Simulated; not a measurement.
Records of electronic-structure calculations.

**Ca3BiN (Pm-3m): the cell at rest**

It takes space group Pm-3m (No. 221, cubic). The conventional cell has a = 4.844 Å, b = 4.844 Å, c = 4.844 Å, α = 90.00°, β = 90.00°, γ = 90.00°. Ca has 2 N at 2.42 Å nearest. Bi has 12 Ca at 3.43 Å nearest. Nearest to N lie 6 Ca at 2.42 Å. Farther neighbours and most contacts between anions are not listed.

```
Ca Bi N
1.0
     4.84403    0.00000    0.00000
     0.00000    4.84403    0.00000
     0.00000    0.00000    4.84403
Ca Bi N
3 1 1
Direct
  0.00000 0.50000 0.50000
  0.50000 0.00000 0.50000
  0.50000 0.50000 0.00000
  0.00000 0.00000 0.00000
  0.50000 0.50000 0.50000
```

```
method                                       : DFT PBEsol, scalar-relativistic, plane waves, PAW; PAW set soft_1
program                                      : unnamed code
settings of one run                          : cutoff 420 eV, 16×16×16 k-mesh, fixed occupations, PAW set soft 1
cost                                         : 4 runs, 29 s in all on 4 threads of Arm Neoverse V2, shared host (the runs of this entry)
notes                                        : The program’s warnings: metallic iterate. Spin-orbit coupling is left out, which can matter for the heavy elements here. The PAW files were made for PBE and serve the other functionals too.
space group after relaxation (within 0.01 Å) : Pm-3m
lattice constant a                           : 4.844 Å
lattice constant b                           : 4.844 Å
lattice constant c                           : 4.844 Å
volume per atom                              : 22.7 Å³
gap on the k-mesh                            : 0.312 eV
```

The forces vanish by symmetry and the pressure is -0.005 GPa, within the tolerances set. The cell now holds 22.73 Å³/atom. The relaxation keeps the symmetry of its start, so it says nothing on stability against lower symmetry.

[Logs are printed without paths, hosts, clocks, repeated set-up lines and the standing remarks that a program may print on its own settings, such as how far it seeks lower states.]

[Hosts, paths, dates, database ids (printed as entryN), source tags and the programs' standing remarks are cut or masked in the printed files.]
